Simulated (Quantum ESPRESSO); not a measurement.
# Strain and the band edges of NaF (Villiaumite)

What does a small strain do to the gap and valleys of NaF (Villiaumite)?

Program: Quantum ESPRESSO 7.5. Level of theory: DFT PBEsol, scalar-relativistic, plane waves, PseudoDojo norm-conserving pseudopotentials. Results are calculated unless marked as measured.

## (1) The starting structure

Symmetry: Fm-3m, No. 225, cubic system. The conventional cell has a = 4.640 Å, b = 4.640 Å, c = 4.640 Å, α = 90.00°, β = 90.00°, γ = 90.00°. Na has 6 F at 2.32 Å nearest. Nearest to F lie 6 Na at 2.32 Å. Farther neighbours and most contacts between anions are not listed.

Structure file:

```cif
data_structure
_symmetry_space_group_name_H-M 'P 1'
_symmetry_Int_Tables_number 1
_cell_length_a 3.2810
_cell_length_b 3.2810
_cell_length_c 3.2810
_cell_angle_alpha 60.000
_cell_angle_beta 60.000
_cell_angle_gamma 60.000
_cell_volume 24.97
loop_
_atom_site_label
_atom_site_type_symbol
_atom_site_fract_x
_atom_site_fract_y
_atom_site_fract_z
_atom_site_occupancy
Na1 Na 0.00000 0.00000 0.00000 1
F2 F 0.50000 0.50000 0.50000 1
```

## (2) Ground state

The self-consistent density of the unstrained cell, on which its band runs build.

File scf.in:

```
&CONTROL
  calculation = 'scf'
  prefix      = 'x'
  outdir      = './tmp'
  pseudo_dir  = './pseudo'
  tprnfor     = .true.
  tstress     = .true.
/
&SYSTEM
  ibrav       = 0
  nat         = 2
  ntyp        = 2
  ecutwfc     = 88.0
  occupations = 'fixed'
  nbnd        = 10
/
&ELECTRONS
  conv_thr         = 1.0d-12
  mixing_beta      = 0.7
  electron_maxstep = 100
/
ATOMIC_SPECIES
 Na     22.9898  Na.upf
 F      18.9984  F.upf
CELL_PARAMETERS angstrom
     0.000000000    2.320000000    2.320000000
     2.320000000    0.000000000    2.320000000
     2.320000000    2.320000000    0.000000000
ATOMIC_POSITIONS crystal
 Na     0.000000000   0.000000000   0.000000000
 F      0.500000000   0.500000000   0.500000000
K_POINTS automatic
 8 8 8 0 0 0
```

Run with:

```sh
OMP_NUM_THREADS=1 mpirun -n 4 pw.x -nk 4 -in scf.in > scf.out
```

Output:

```text
Program PWSCF v.7.5

     This program is part of the open-source Quantum ESPRESSO suite
     for quantum simulation of materials; please cite
         "P. Giannozzi et al., J. Phys.:Condens. Matter 21 395502 (2009);
         "P. Giannozzi et al., J. Phys.:Condens. Matter 29 465901 (2017);
         "P. Giannozzi et al., J. Chem. Phys. 152 154105 (2020);
     in publications or presentations arising from this work. More details at

     Message from routine setup:
[...]
Total force =     0.000000     Total SCF correction =     0.000000

     Computing stress (Cartesian axis) and pressure

          total   stress  (Ry/bohr**3)                   (kbar)     P=       -3.65
  -0.00002484   0.00000000   0.00000000           -3.65        0.00        0.00
   0.00000000  -0.00002484   0.00000000            0.00       -3.65        0.00
   0.00000000   0.00000000  -0.00002484            0.00        0.00       -3.65

     Writing all to output data dir ./tmp/x.save/ :
     XML data file, charge density, pseudopotentials, collected wavefunctions

   JOB DONE.
[key lines of the parts left out:]
!    total energy              =    -140.60901852 Ry
convergence has been achieved in  11 iterations
```

It took 4.4 s on 4 MPI ranks of Arm Neoverse V1, shared host; peak memory 0.08 GiB; 17 s of CPU time.

Numbers from this step:

- free energy: -1913.0832 eV
- energy per atom: -956.5416 eV
- volume per atom: 12.49 Å³
- pressure: -0.365 GPa
- gap on the ground-state mesh: 6.180 eV

At this level the gap is 6.18 eV on the k-mesh of the self-consistent run, which can miss the band edges.

## (3) Curvature at the band edges

Central differences along 13 directions give the curvature at each extremum. Two step lengths are used, which the caption names.

File bands.in:

```
&CONTROL
  verbosity = 'high'
  calculation = 'bands'
  prefix      = 'x'
  outdir      = './tmp'
  pseudo_dir  = './pseudo'
/
&SYSTEM
  nbnd = 16
  ibrav       = 0
  nat         = 2
  ntyp        = 2
  ecutwfc     = 88.0
  occupations = 'fixed'
/
&ELECTRONS
  diago_full_acc = .true.
  diago_thr_init = 1.0d-9
  conv_thr         = 1.0d-12
  mixing_beta      = 0.7
  electron_maxstep = 100
/
ATOMIC_SPECIES
 Na     22.9898  Na.upf
 F      18.9984  F.upf
CELL_PARAMETERS angstrom
     0.000000000    2.320000000    2.320000000
     2.320000000    0.000000000    2.320000000
     2.320000000    2.320000000    0.000000000
ATOMIC_POSITIONS crystal
 Na     0.000000000   0.000000000   0.000000000
 F      0.500000000   0.500000000   0.500000000
K_POINTS crystal
 106
   0.000000000  0.000000000  0.000000000 1
   0.000000000  0.002953916  0.002953916 1
   0.002953916  0.000000000  0.002953916 1
   0.002953916  0.002953916  0.000000000 1
   0.002088734  0.002088734  0.004177468 1
  -0.002088734  0.002088734  0.000000000 1
   0.002088734  0.004177468  0.002088734 1
  -0.002088734  0.000000000  0.002088734 1
      [... 98 more points cut here ...]
```

Run with:

```sh
OMP_NUM_THREADS=1 mpirun -n 4 pw.x -nk 4 -in bands.in > bands.out
```

Output:

```text
[banner, memory and clock lines left out]
Program PWSCF v.7.5

     Atomic positions and unit cell read from directory:
     ./tmp/x.save/

     Message from routine setup:
     using ibrav=0 with symmetry is DISCOURAGED, use correct ibrav instead

     G-vector sticks info

     bravais-lattice index     =            0
     lattice parameter (alat)  =       6.2001  a.u.
     unit-cell volume          =     168.5352 (a.u.)^3
     number of atoms/cell      =            2
     number of atomic types    =            2
     number of electrons       =        16.00
[...]
k = 0.0042 0.0000-0.0000 (  2397 PWs)   bands (ev):

   -45.9631 -18.1681 -18.0149 -18.0149 -18.0144   0.8126   0.8128   0.8128
[...]
k = 0.0000 0.0042-0.0000 (  2397 PWs)   bands (ev):

[...]
k =-0.0000 0.0000 0.0042 (  2397 PWs)   bands (ev):

[...]
[... levels at further points cut ...]
          k = 0.0090-0.0090-0.0090 (  2373 PWs)   bands (ev):

   -45.9631 -18.1741 -18.0149 -18.0149 -18.0082   0.8094   0.8125   0.8125
     6.9992  19.6781  19.7162  19.7162  22.3910  24.7909  24.7909  27.4424

     XML data file, pseudopotentials, collected wavefunctions
```

Run time: 8.8 s. Hardware: 4 MPI ranks; peak memory 0.09 GiB; 35 s of CPU time.

Numbers from this step:

```
gap                             : 6.180 eV
least direct gap at the extrema : 6.180 eV
```

Principal masses from central differences at 0.008 and 0.03 1/Å; none where several bands meet, where no mass tensor could be fitted or where the gap at the point is too small for a parabola; 0.04 and 0.08 1/Å away from Γ, extrapolated to zero step, since the plane-wave count jumps with k. Band extrema:

| band | point | k1 | k2 | k3 | valleys in the zone | degeneracy | E - E_VBM (eV) | direct gap there (eV) | m1 (m_e) | m2 (m_e) | m3 (m_e) | DOS mass of one valley (m_e) | conductivity mass (m_e) | non-parabolicity (1/eV) |
| --- | --- | --- | --- | --- | --- | --- | --- | --- | --- | --- | --- | --- | --- | --- |
| conduction | Γ | 0 | 0 | 0 | 1 | 1 | 6.18 | 6.18 | 0.56 | 0.56 | 0.56 | 0.56 | 0.56 | - |
| valence | Γ | 0 | 0 | 0 | 1 | 3 | 0 | 6.18 | - | - | - | - | - | - |

The refined gap is 6.180 eV, within a few meV of the value on the ground-state mesh. The valence top is threefold here, which spin–orbit coupling would split.

## (4) Ground state of the strained cell: uniform, +1 %

Uniform scaling of the cell gives the volume potentials and the stiffness against it.

The cell differs from the one that the last finished run ended in (a 3.281 → 3.314 Å, b 3.281 → 3.314 Å, c 3.281 → 3.314 Å).

Edit scf.in of step 2 so:

```diff
@@ -17,3 +17,3 @@
 &ELECTRONS
-  conv_thr         = 1.0d-12
+  conv_thr         = 1.0d-10
   mixing_beta      = 0.7
@@ -25,5 +25,5 @@
 CELL_PARAMETERS angstrom
-     0.000000000    2.320000000    2.320000000
-     2.320000000    0.000000000    2.320000000
-     2.320000000    2.320000000    0.000000000
+     0.000000000    2.343200000    2.343200000
+     2.343200000    0.000000000    2.343200000
+     2.343200000    2.343200000    0.000000000
 ATOMIC_POSITIONS crystal
```

Run with:

```sh
OMP_NUM_THREADS=1 mpirun -n 4 pw.x -nk 4 -in scf.in > scf.out
```

Output:

```text
[banner, memory and clock lines left out]
Program PWSCF v.7.5

     Message from routine setup:
     using ibrav=0 with symmetry is DISCOURAGED, use correct ibrav instead

     G-vector sticks info

     bravais-lattice index     =            0
     lattice parameter (alat)  =       6.2621  a.u.
     unit-cell volume          =     173.6420 (a.u.)^3
     number of atoms/cell      =            2
     number of atomic types    =            2
     number of electrons       =        16.00
[...]
atom    2 type  2   force =     0.00000000   -0.00000000   -0.00000000

     Total force =     0.000000     Total SCF correction =     0.000000

     Computing stress (Cartesian axis) and pressure

          total   stress  (Ry/bohr**3)                   (kbar)     P=      -16.70
  -0.00011353  -0.00000000   0.00000000          -16.70       -0.00        0.00
  -0.00000000  -0.00011353   0.00000000           -0.00      -16.70        0.00
   0.00000000   0.00000000  -0.00011353            0.00        0.00      -16.70

     XML data file, charge density, pseudopotentials, collected wavefunctions
[key lines of the parts left out:]
!    total energy              =    -140.60866018 Ry
convergence has been achieved in   9 iterations
```

Run time: 3.9 s. Hardware: 4 MPI ranks; peak memory 0.41 GiB.

The run ends at a pressure of -1.67 GPa.

## (5) Strained cell: uniform, +1 %

The levels at the band extrema in this cell.

File bands.in:

```
&CONTROL
  verbosity = 'high'
  calculation = 'bands'
  prefix      = 'x'
  outdir      = './tmp'
  pseudo_dir  = './pseudo'
/
&SYSTEM
  nbnd = 16
  ibrav       = 0
  nat         = 2
  ntyp        = 2
  ecutwfc     = 88.0
  occupations = 'fixed'
/
&ELECTRONS
  diago_full_acc = .true.
  diago_thr_init = 1.0d-9
  conv_thr         = 1.0d-10
  mixing_beta      = 0.7
  electron_maxstep = 100
/
ATOMIC_SPECIES
 Na     22.9898  Na.upf
 F      18.9984  F.upf
CELL_PARAMETERS angstrom
     0.000000000    2.343200000    2.343200000
     2.343200000    0.000000000    2.343200000
     2.343200000    2.343200000    0.000000000
ATOMIC_POSITIONS crystal
 Na     0.000000000   0.000000000   0.000000000
 F      0.500000000   0.500000000   0.500000000
K_POINTS crystal
 2
   0.000000000  0.000000000  0.000000000 1
   0.000000000  0.000000000  0.000000000 1
```

Run with:

```sh
OMP_NUM_THREADS=1 mpirun -n 4 pw.x -nk 4 -in bands.in > bands.out
```

Output:

```text
[banner, memory and clock lines left out]
Program PWSCF v.7.5

     Atomic positions and unit cell read from directory:
     ./tmp/x.save/

     Message from routine setup:
     using ibrav=0 with symmetry is DISCOURAGED, use correct ibrav instead

     Message from routine divide_et_impera:
     suboptimal parallelization: some nodes have no k-points

     G-vector sticks info

     bravais-lattice index     =            0
     lattice parameter (alat)  =       6.2621  a.u.
     unit-cell volume          =     173.6420 (a.u.)^3
     number of atoms/cell      =            2
[...]
Band Structure Calculation
     Davidson diagonalization with overlap

     Computing kpt #:     1  of     1 on this pool

     ethr =  1.00E-09,  avg # of iterations = 19.0

     End of band structure calculation

          k = 0.0000 0.0000 0.0000 (  2421 PWs)   bands (ev):

   -46.2607 -18.3324 -18.3146 -18.3146 -18.3146   0.6022   0.6022   0.6022
     6.6304  19.2916  19.2916  19.2916  21.8704  24.2824  24.2824  26.6829

          k = 0.0000 0.0000 0.0000 (  2421 PWs)   bands (ev):

   -46.2607 -18.3324 -18.3146 -18.3146 -18.3146   0.6022   0.6022   0.6022
     6.6304  19.2916  19.2916  19.2916  21.8704  24.2824  24.2824  26.6829

     XML data file, pseudopotentials, collected wavefunctions
```

The job ended after 1 s (4 MPI ranks; peak memory 0.41 GiB).

From the highest filled level of the list; bands 1 to 8 are filled. Levels at the listed points:

| k1 | k2 | k3 | band 6 (eV) | band 7 (eV) | band 8 (eV) | band 9 (eV) | band 10 (eV) | band 11 (eV) |
| --- | --- | --- | --- | --- | --- | --- | --- | --- |
| 0 | 0 | 0 | 0 | 0 | 0 | 6.028 | 18.69 | 18.69 |
| 0 | 0 | 0 | 0 | 0 | 0 | 6.028 | 18.69 | 18.69 |

## (6) Ground state of the strained cell: uniform, -1 %

The same strain reversed: the difference of the two runs gives the linear term.

The cell differs from the one that the last finished run ended in (a 3.314 → 3.248 Å, b 3.314 → 3.248 Å, c 3.314 → 3.248 Å).

Edit scf.in of step 4 so:

```diff
@@ -25,5 +25,5 @@
 CELL_PARAMETERS angstrom
-     0.000000000    2.343200000    2.343200000
-     2.343200000    0.000000000    2.343200000
-     2.343200000    2.343200000    0.000000000
+     0.000000000    2.296800000    2.296800000
+     2.296800000    0.000000000    2.296800000
+     2.296800000    2.296800000    0.000000000
 ATOMIC_POSITIONS crystal
```

Run with:

```sh
OMP_NUM_THREADS=1 mpirun -n 4 pw.x -nk 4 -in scf.in > scf.out
```

Output:

```text
[banner, memory and clock lines left out]
Program PWSCF v.7.5

     Message from routine setup:
     using ibrav=0 with symmetry is DISCOURAGED, use correct ibrav instead

     G-vector sticks info

     bravais-lattice index     =            0
     lattice parameter (alat)  =       6.1381  a.u.
     unit-cell volume          =     163.5295 (a.u.)^3
     number of atoms/cell      =            2
     number of atomic types    =            2
     number of electrons       =        16.00
[...]
atom    2 type  2   force =     0.00000000    0.00000000   -0.00000000

     Total force =     0.000000     Total SCF correction =     0.000000

     Computing stress (Cartesian axis) and pressure

          total   stress  (Ry/bohr**3)                   (kbar)     P=       11.50
   0.00007817   0.00000000   0.00000000           11.50        0.00        0.00
   0.00000000   0.00007817  -0.00000000            0.00       11.50       -0.00
   0.00000000  -0.00000000   0.00007817            0.00       -0.00       11.50

     XML data file, charge density, pseudopotentials, collected wavefunctions
[key lines of the parts left out:]
!    total energy              =    -140.60889066 Ry
convergence has been achieved in  10 iterations
```

It took 4.1 s on 4 MPI ranks; peak memory 0.41 GiB; 16 s of CPU time.

The run ends at a pressure of 1.15 GPa.

## (7) Strained cell: uniform, -1 %

Edit bands.in of step 5 so:

```diff
@@ -26,5 +26,5 @@
 CELL_PARAMETERS angstrom
-     0.000000000    2.343200000    2.343200000
-     2.343200000    0.000000000    2.343200000
-     2.343200000    2.343200000    0.000000000
+     0.000000000    2.296800000    2.296800000
+     2.296800000    0.000000000    2.296800000
+     2.296800000    2.296800000    0.000000000
 ATOMIC_POSITIONS crystal
```

Run with:

```sh
OMP_NUM_THREADS=1 mpirun -n 4 pw.x -nk 4 -in bands.in > bands.out
```

Output:

```text
[banner, memory and clock lines left out]
Program PWSCF v.7.5

     Atomic positions and unit cell read from directory:
     ./tmp/x.save/

     Message from routine setup:
     using ibrav=0 with symmetry is DISCOURAGED, use correct ibrav instead

     Message from routine divide_et_impera:
     suboptimal parallelization: some nodes have no k-points

     G-vector sticks info

     bravais-lattice index     =            0
     lattice parameter (alat)  =       6.1381  a.u.
     unit-cell volume          =     163.5295 (a.u.)^3
     number of atoms/cell      =            2
[...]
Band Structure Calculation
     Davidson diagonalization with overlap

     Computing kpt #:     1  of     1 on this pool

     ethr =  1.00E-09,  avg # of iterations = 19.0

     End of band structure calculation

          k = 0.0000 0.0000 0.0000 (  2229 PWs)   bands (ev):

   -45.6564 -17.9946 -17.7058 -17.7058 -17.7058   1.0347   1.0347   1.0347
     7.3747  20.1492  20.1492  20.1492  22.8489  25.3340  25.3340  28.2304

          k = 0.0000 0.0000 0.0000 (  2229 PWs)   bands (ev):

   -45.6564 -17.9946 -17.7058 -17.7058 -17.7058   1.0347   1.0347   1.0347
     7.3747  20.1492  20.1492  20.1492  22.8489  25.3340  25.3340  28.2304

     XML data file, pseudopotentials, collected wavefunctions
```

Run time: 1 s. Hardware: 4 MPI ranks; peak memory 0.41 GiB; 3.8 s of CPU time.

From the highest filled level of the list; bands 1 to 8 are filled. Levels at the listed points:

| k1 | k2 | k3 | band 6 (eV) | band 7 (eV) | band 8 (eV) | band 9 (eV) | band 10 (eV) | band 11 (eV) |
| --- | --- | --- | --- | --- | --- | --- | --- | --- |
| 0 | 0 | 0 | 0 | 0 | 0 | 6.34 | 19.11 | 19.11 |
| 0 | 0 | 0 | 0 | 0 | 0 | 6.34 | 19.11 | 19.11 |

## (8) Ground state of the strained cell: along z, +1 %

A stretch along z lowers the symmetry: it can split degenerate edges and shift valleys on the z axis against those on x and y.

The cell differs from the one that the last finished run ended in (a 3.248 → 3.297 Å, b 3.248 → 3.297 Å, c 3.248 → 3.281 Å, γ 60.0 → 59.7°).

Edit scf.in of step 6 so:

```diff
@@ -25,5 +25,5 @@
 CELL_PARAMETERS angstrom
-     0.000000000    2.296800000    2.296800000
-     2.296800000    0.000000000    2.296800000
-     2.296800000    2.296800000    0.000000000
+     0.000000000    2.320000000    2.343200000
+     2.320000000    0.000000000    2.343200000
+     2.320000000    2.320000000    0.000000000
 ATOMIC_POSITIONS crystal
```

Run with:

```sh
OMP_NUM_THREADS=1 mpirun -n 4 pw.x -nk 4 -in scf.in > scf.out
```

Output:

```text
[banner, memory and clock lines left out]
Program PWSCF v.7.5

     Message from routine setup:
     using ibrav=0 with symmetry is DISCOURAGED, use correct ibrav instead

     G-vector sticks info

     bravais-lattice index     =            0
     lattice parameter (alat)  =       6.2312  a.u.
     unit-cell volume          =     170.2205 (a.u.)^3
     number of atoms/cell      =            2
     number of atomic types    =            2
     number of electrons       =        16.00
[...]
atom    2 type  2   force =     0.00000000    0.00000000   -0.00000000

     Total force =     0.000000     Total SCF correction =     0.000000

     Computing stress (Cartesian axis) and pressure

          total   stress  (Ry/bohr**3)                   (kbar)     P=       -8.10
  -0.00003911   0.00000000  -0.00000000           -5.75        0.00       -0.00
   0.00000000  -0.00003911  -0.00000000            0.00       -5.75       -0.00
   0.00000000  -0.00000000  -0.00008689            0.00       -0.00      -12.78

     XML data file, charge density, pseudopotentials, collected wavefunctions
[key lines of the parts left out:]
!    total energy              =    -140.60892366 Ry
convergence has been achieved in   9 iterations
```

Elapsed: 6.2 s, on 4 MPI ranks; peak memory 0.41 GiB; 24 s of CPU time.

The run ends at a pressure of -0.81 GPa.

## (9) Strained cell: along z, +1 %

Edit bands.in of step 7 so:

```diff
@@ -26,5 +26,5 @@
 CELL_PARAMETERS angstrom
-     0.000000000    2.296800000    2.296800000
-     2.296800000    0.000000000    2.296800000
-     2.296800000    2.296800000    0.000000000
+     0.000000000    2.320000000    2.343200000
+     2.320000000    0.000000000    2.343200000
+     2.320000000    2.320000000    0.000000000
 ATOMIC_POSITIONS crystal
```

Run with:

```sh
OMP_NUM_THREADS=1 mpirun -n 4 pw.x -nk 4 -in bands.in > bands.out
```

Output:

```text
[banner, memory and clock lines left out]
Program PWSCF v.7.5

     Atomic positions and unit cell read from directory:
     ./tmp/x.save/

     Message from routine setup:
     using ibrav=0 with symmetry is DISCOURAGED, use correct ibrav instead

     Message from routine divide_et_impera:
     suboptimal parallelization: some nodes have no k-points

     G-vector sticks info

     bravais-lattice index     =            0
     lattice parameter (alat)  =       6.2312  a.u.
     unit-cell volume          =     170.2205 (a.u.)^3
     number of atoms/cell      =            2
[...]
Band Structure Calculation
     Davidson diagonalization with overlap

     Computing kpt #:     1  of     1 on this pool

     ethr =  1.00E-09,  avg # of iterations = 27.0

     End of band structure calculation

          k = 0.0000 0.0000 0.0000 (  2421 PWs)   bands (ev):

   -46.0627 -18.2233 -18.1174 -18.1142 -18.1142   0.7413   0.7413   0.7423
     6.8704  19.5252  19.5967  19.5967  22.1914  24.4839  24.7702  27.0380

          k = 0.0000 0.0000 0.0000 (  2421 PWs)   bands (ev):

   -46.0627 -18.2233 -18.1174 -18.1142 -18.1142   0.7413   0.7413   0.7423
     6.8704  19.5252  19.5967  19.5967  22.1914  24.4839  24.7702  27.0380

     XML data file, pseudopotentials, collected wavefunctions
```

The job ended after 1.1 s (4 MPI ranks; peak memory 0.41 GiB).

From the highest filled level of the list; bands 1 to 8 are filled. Levels at the listed points:

| k1 | k2 | k3 | band 6 (eV) | band 7 (eV) | band 8 (eV) | band 9 (eV) | band 10 (eV) | band 11 (eV) |
| --- | --- | --- | --- | --- | --- | --- | --- | --- |
| 0 | 0 | 0 | -0.001 | -0.001 | 0 | 6.128 | 18.78 | 18.85 |
| 0 | 0 | 0 | -0.001 | -0.001 | 0 | 6.128 | 18.78 | 18.85 |

(Part 1 of 2 ends here.)

[Launcher and loader lines and one remark on files are left out of these logs.]

[Logs are printed without paths, hosts, clocks, repeated set-up lines and the standing remarks that a program may print on its own settings, such as how far it seeks lower states.]

[Hosts, paths, dates, database ids (printed as entryN), source tags and the programs' standing remarks are cut or masked in the printed files.]
